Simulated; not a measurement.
# Angle-resolved view of the (100) face of CsCl-type AlCo (slab Al3Co4), part 4 of 4

How far below the vacuum do the levels of the (100) face of CsCl-type AlCo (slab Al3Co4) lie, and where along the normal do they sit?

DFT, r2SCAN, plane-wave PAW, default files, scalar-relativistic (the session's first sound run).

So far, work function, upper face (eV): step 3 (relaxing the atoms) 4.37; step 4 (bands by layer) 4.38.

### 5. With LDA

This step: DFT, LDA, plane-wave PAW, default files, scalar-relativistic.

The run is repeated with LDA on the same cell, to see how much the levels hang on the functional.

Input file input.yaml:

```yaml
crystal:
  lattice:
    - [2.81940321, 0.0, 0.0]
    - [0.0, 2.81940321, 0.0]
    - [0.0, 0.0, 21.45820963]
  atoms:
    - { symbol: Co, position: [0.5, 0.5, 0.7053334075], spin: 2.0 }
    - { symbol: Al, position: [1.0, 1.0, 0.6338388241] }
    - { symbol: Co, position: [0.5, 0.5, 0.565695211], spin: 2.0 }
    - { symbol: Al, position: [1.0, 1.0, 0.5] }
    - { symbol: Co, position: [0.5, 0.5, 0.434304789], spin: 2.0 }
    - { symbol: Al, position: [1.0, 1.0, 0.3661611759] }
    - { symbol: Co, position: [0.5, 0.5, 0.2946665925], spin: 2.0 }
magnetization:
  spin_polarized: true
kpoints:
  mp_grid: { grid: [14, 14, 1] }
scf:
  occupations: { method: fermi_dirac, width: 0.05 }
  n_extra_bands: 8
hamiltonian:
  xc: lda
  pseudopotentials: { kind: paw }
output:
  forces: true
  write_potential: true
  volumetric_format: []
  eigenstates:
    kpoints:
      - [0.5, 0.5, 0.0]
      - [0.475, 0.475, 0.0]
      - [0.45, 0.45, 0.0]
      - [0.425, 0.425, 0.0]
      - [0.4, 0.4, 0.0]
      - [0.375, 0.375, 0.0]
      # [... 40 more points ...]
      - [0.5, 0.42857143, 0.0]
      - [0.5, 0.46428571, 0.0]
    e_range: [-8.0, 4.0]
    unfold:
      supercell_matrix: [[1, 0, 0], [0, 1, 0], [0, 0, 1]]
      layers:
        axis: 3
        edges: [0.108258, 0.400233, 0.400333, 0.599667, 0.599767, 0.891741]
```

The run is started by

```sh
> dft run input.yaml --threads 4 --pin off --max-ram 8192MiB --backend cpu --events-out ev --progress --plain --runs-dir out
```

Numbers of over 12 decimals in the logs are rounded to 6 here.

The program printed:

```text
[...]
Crystal: 7 atoms, lattice volume = 170.572 Å³
Basis set: ecut = 420 eV, 3379 PW (Γ)
Bands: 47, of which v1, the nominal top of the filled ones, is band 39 counted from 1 (38 counted from 0)
Symmetry: 16 space group operations
[...]
k-points: 36 of 196
[...]
Starting moments: Σ|m| = 8 μB on 4 of 7 sites
[...]
SCF iter   1: F=—  HF=-21786.513284 eV  |F-HF|=—  |Δ(HF+E_count)|=         —  Δρ=7.29e-2 (↑7.29e-2 ↓6.34e-2)  dr2=2.12e1  dr2_m=6.39e0  M=5.071 μB ∫|m|=5.680 μB  β_m=0.30  ethr=3.10e-3  ⟨swp⟩=11.0  Hψ=19045  notcnv=0
[...]
SCF iter  21: F=-21789.452213 eV  HF=-21789.452213 eV  |F-HF|=4.37e-11  |Δ(HF+E_count)|=  6.91e-11  Δρ=6.26e-8 (↑5.82e-8 ↓6.26e-8)  dr2=3.32e-11  dr2_m=1.68e-14  M=2.957 μB ∫|m|=3.309 μB  ethr=1.00e-12  ⟨swp⟩=4.8  Hψ=14463  notcnv=0
SCF 1 converged in 21 iterations: F = -21789.452213 eV  dr2 = 3.32e-11
[...]
Symmetry: 8 space group operations
SCF iter   1: F=—  HF=-21786.558551 eV  |F-HF|=—  |Δ(HF+E_count)|=         —  Δρ=8.23e-2 (↑8.23e-2 ↓6.70e-2)  dr2=2.07e1  dr2_m=7.90e0  M=0.805 μB ∫|m|=5.386 μB  β_m=0.30  ethr=3.10e-3  ⟨swp⟩=11.9  Hψ=17688  notcnv=0
[...]
SCF iter  10: F=—  HF=-21789.432711 eV  |F-HF|=—  |Δ(HF+E_count)|=   8.11e-6  Δρ=8.87e-5 (↑8.84e-5 ↓8.87e-5)  dr2=1.94e-5  dr2_m=7.54e-6  M=-0.000 μB ∫|m|=3.181 μB  β_m=0.70  ethr=2.37e-7  ⟨swp⟩=2.0  Hψ=4687  notcnv=0  defer=71
[...]
SCF converged after 21 iterations
an eigenvalue changed by more than its tolerance at an iteration that met the thresholds in force, so the SCF went on 6 times, its first undamped step at iteration 16: the last check found none over its tolerance
Magnetization: 2.9574 μB (39.9787 up, 37.0213 down)
Absolute magnetization: 3.3147 μB (∫|ρ↑−ρ↓|, with the PAW one-centre terms)
[...]
Per-site moments (μB) at R_I (Å): [(1.373486, 1.037675), (-0.026086, 1.019857), (0.115674, 1.007191), (-0.00493866, 1.007191), (0.115674, 1.007191), (-0.026086, 1.019857), (1.373486, 1.037675)]
Free energy (F): -21789.452213 eV
[...]
Internal energy: -21789.387473 eV  (E = F + TS)
E sigma→0 (E₀):  -21789.419843 eV
Entropy (-TS):   -0.064740 eV (-9.249 meV/atom)
Fermi energy:    4.358878 eV
[...]
--- Forces (eV/Å), atoms counted from 1 ---
  atom   1  Co     0.00000000     0.00000000    -0.99354494
  atom   2  Al     0.00000000     0.00000000     0.62203913
  atom   3  Co     0.00000000     0.00000000     0.10845989
  atom   4  Al    -0.00000000     0.00000000     0.00000000
  atom   5  Co     0.00000000     0.00000000    -0.10845989
  atom   6  Al     0.00000000     0.00000000    -0.62203913
  atom   7  Co     0.00000000     0.00000000     0.99354494
  max |Σ_I F_I| component: 3.94e-31 eV/Å
--- Band table (eV; the first three rows and the last of 72) ---
  k-point 0 ↑: bands = [... 35 lower, 3.3676, 3.3678, 3.5000, 3.5000, 3.6769, 3.7373, 5.0644, 6.2131, ... 4 higher]
  k-point 1 ↑: bands = [... 35 lower, 3.3396, 3.3583, 3.4400, 3.5058, 3.6267, 3.6909, 5.1362, 6.3268, ... 4 higher]
  k-point 2 ↑: bands = [... 35 lower, 3.2875, 3.4925, 3.4952, 3.5202, 3.5296, 3.5669, 5.3372, 6.6297, ... 4 higher]
  k-point 35 ↓: bands = [... 35 lower, 4.6166, 5.2160, 5.2161, 5.2305, 5.2305, 7.0618, 7.0656, 7.0656, ... 4 higher]
```

Run time: 46 s. Hardware: 4 threads of AMD EPYC 7B13 (Zen 3), shared host; peak memory 0.82 GiB.

This step gave:

```
free energy               : -21789.4522 eV
energy at zero smearing   : -21789.4198 eV
smearing term TS          : 0.06474 eV
Fermi energy              : 4.359 eV
magnetization             : 2.957 μB
absolute magnetization    : 3.315 μB
site moments              : 1.373, -0.02609, 0.1157, -0.004939, 0.1157, -0.02609, 1.373 μB
work function, upper face : 4.891 eV
work function, lower face : 4.891 eV
```

A(k,E), total, spin up over k along the path and E. Zero: Fermi level.

Values in eV⁻¹, 12 rows by 16 columns, each cell a mean:
```
 4.5  3.7  1.8  1.6  1.3  0.1  0.2  0.1  1.1  1.9  1.4  0.8  1.0  0.9  1.3  4.3
 2.1  0.8  1.6  1.4  0.6  1.0  1.0  1.0  1.0  0.4  0.8  1.3  1.1  0.9  1.4  2.3
 1.1  1.9  1.4  0.6  0.7  1.0  0.7  0.9  1.1  1.7  0.3  0.2  0.2  1.3  1.6  0.7
 3.1  1.9  1.1  0.9  0.7  0.4  0.8  0.5  0.3  0.8  2.3  2.2  3.7  4.1  3.4  3.4
 5.5  5.4  3.0  1.9  4.4  7.8  8.8  8.6  7.0  5.1  5.5  6.7  5.1  3.0  4.5  5.5
 3.8  5.7 10.1 12.1  9.7  6.5  5.5  5.7  7.4  9.4  8.7  7.2  7.1  8.4  5.9  3.8
 3.5  3.8  4.6  5.5  5.6  5.5  5.0  5.3  5.5  4.1  4.3  5.4  5.6  4.3  3.5  3.5
 6.2  4.5  3.1  1.6  1.3  1.4  1.4  1.4  1.7  2.8  2.1  1.1  1.2  2.0  4.2  6.2
 1.7  1.7  0.4  0.6  0.7  0.4  0.9  0.6  0.4  1.1  1.3  0.5  1.1  2.5  2.6  1.7
 0.7  1.2  1.1  0.3  0.5  0.9  0.4  0.8  0.8  0.1  1.4  2.8  2.8  2.3  1.1  0.7
 0.1  0.4  1.0  0.9  0.3  0.2  0.7  0.3  0.1  0.8  1.1  2.0  1.5  0.4  0.1  0.1
 0.0  0.0  0.7  0.9  0.8  0.6  0.2  0.4  0.9  0.7  0.9  0.1  0.1  0.0  0.0  0.0
```
Columns: k along the path (Å⁻¹) from 0 to 3.80; rows upwards: E (eV) from -7.7 to 3.49.

Peaks of A(k,E) at the labelled points: for each region the eleven nearest the zero at most, each over 6 % of that point's highest, and the highest may be left out; weight and spread sum the levels within three half widths or 0.3 eV, so near peaks share levels. Peaks of the spectral function, the first 40 of 99 rows:

```tsv
point	weight on	E (eV)	A (1/eV)	weight near the peak	rms spread of levels (eV)
M	total	-2.54	16.06	6	0.114
M	total	-2.14	5.689	2	0.148
M	total	-1.6	10.29	4	0.084
M	total	-1.46	10.46	4	0.084
M	total	-1.06	11.38	4	0.068
M	total	-0.94	11.46	4	0.068
M	total	-0.34	15.6	10	0.172
M	total	-0.12	16.62	7	0.108
M	total	0.26	5.953	1	0
M	total	0.6	9.982	6	0.128
M	total	0.86	16.85	6	0.128
M	top	-2.46	5.193	1.716	0.059
M	top	-2.14	2.207	0.891	0.148
M	top	-1.6	2.862	1.204	0.083
M	top	-1.46	3.383	1.204	0.083
M	top	-1.06	3.168	1.134	0.068
M	top	-0.94	3.333	1.134	0.068
M	top	-0.44	5.674	2.274	0.098
M	top	0.26	1.536	0.285	0
M	top	0.6	2.488	1.964	0.113
M	top	0.86	6.214	1.964	0.113
M	top	2.68	5.332	2.269	0.087
M	middle	-2.54	6.399	2.199	0.112
M	middle	-2.14	1.273	0.217	0.123
M	middle	-1.62	4.568	1.591	0.083
M	middle	-1.46	3.692	1.591	0.083
M	middle	-1.06	5.036	1.731	0.068
M	middle	-0.94	4.791	1.731	0.068
M	middle	-0.62	3.513	1.29	0.138
M	middle	-0.12	14.34	4.826	0.089
M	middle	0.26	2.879	0.43	0
M	middle	0.6	5.004	2.07	0.139
M	middle	0.86	4.42	2.07	0.139
Γ	total	-1.46	21.29	8	0.082
Γ	total	-1.38	20.06	12	0.151
Γ	total	-1.12	22.89	14	0.173
Γ	total	-0.94	22.17	11	0.136
Γ	total	-0.62	15.04	6	0.126
Γ	total	-0.06	24.47	6	0.01
Γ	total	0.46	9.281	3	0.119
```

From the Fermi level. Planar mean, electrostatic potential against z:

z (Å), planar mean, electrostatic potential (eV) and a bar from the least value:
```
      0.0        4.9 ##############################
      0.5        4.9 ##############################
      1.0        4.9 ##############################
      1.5        4.9 ##############################
      2.0        4.9 ##############################
      2.5        4.9 ##############################
      3.0        4.9 ##############################
      3.5        4.9 ##############################
      4.0        4.8 ##############################
      4.5        4.5 #############################
      5.0        3.7 ############################
      5.5        0.4 ######################
      6.0       -9.4 ######
      6.5      -11.9 ##
      7.0       -5.8 ############
      7.5       -5.6 ############
      8.0       -5.7 ############
      8.5       -6.1 ###########
      9.0      -11.1 ###
      9.5      -12.7 
     10.0       -7.5 #########
     10.5       -5.9 ############
     11.0       -6.0 ############
     11.5       -7.8 #########
     12.0      -12.9 
     12.5      -10.6 ####
     13.0       -6.0 ############
     13.5       -5.7 ############
     14.0       -5.6 ############
     14.5       -6.3 ###########
     15.0      -12.2 #
     15.5       -8.7 #######
     16.0        0.8 #######################
     16.5        3.8 ############################
     17.0        4.6 #############################
     17.5        4.8 ##############################
     18.0        4.9 ##############################
     18.5        4.9 ##############################
     19.0        4.9 ##############################
     19.5        4.9 ##############################
     20.0        4.9 ##############################
     20.5        4.9 ##############################
     21.0        4.9 ##############################
```

Levels are drawn here with a half width of 0.08 eV, so heights of A(k,E) don't compare between steps with other widths.

The two runs compared:

```tsv
quantity	this run	base run	difference
work function, upper face (eV)	4.8906	4.3841	0.506
work function, lower face (eV)	4.8906	4.3841	0.506
```

The two runs differ clearly in the work function, upper face: 4.89 eV against 4.38 eV.

The cell carries a net spin moment of 2.96 μB and an absolute one of 3.31 μB.

### 6. What came out

| Property | Result |
| --- | --- |
| work function | 4.38 eV |
| Co 3d centre of the filled part above −10 eV, from the plotted curve, layer 3 | -2.09 eV |
| Co 3d centre of the filled part above −10 eV, from the plotted curve, layer 1 | -2.17 eV |

In words: The Fermi level of the (100) face of CsCl-type AlCo (slab Al3Co4) lies 4.38 eV below the vacuum. Only the strongest levels a point were stored, too few to count surface states. At 21.2 eV the valence spectrum has its highest listed peaks within 10.8 eV at 1.4 eV (Co 3d), 1.8 eV (Co 3d) and 3.0 eV (Co 3d). At 1486.7 eV the valence spectrum has its highest listed peaks within 12.7 eV at 1.4 eV (Co 3d) and 3.0 eV (Co 3d). The shell named is the one with most of the intensity, cross sections included, not always the one with most states there. In the main run, from 1486.7 eV towards hard X-rays the Co 4s share grows by 43 points, as its cross section falls more slowly with photon energy than those of the shells it gains on. With LDA, the work function moves from 4.38 to 4.89 eV. The state is magnetic, reached from one typed start. The structure comes from a computed Materials Project entry, not from a measurement. Small or evenly spaced maxima in the DOS and spectra can be ripples of the k-mesh or the slab's few quantum-well levels. r²SCAN tends to overstate moments in itinerant metals. The slab's own atoms span 8.8 Å, so bulk bands appear as a few quantum-well levels, and states of the two faces can mix.

[Logs are printed without paths, hosts, clocks, repeated set-up lines and the standing remarks that a program may print on its own settings, such as how far it seeks lower states.]

[Hosts, paths, dates, database ids (printed as entryN), source tags and the programs' standing remarks are cut or masked in the printed files.]

[Maps of the electrostatic potential energy from the program leave out the sawtooth potential of an applied field or a dipole correction, so their vacuum need not be flat; work functions include it.]
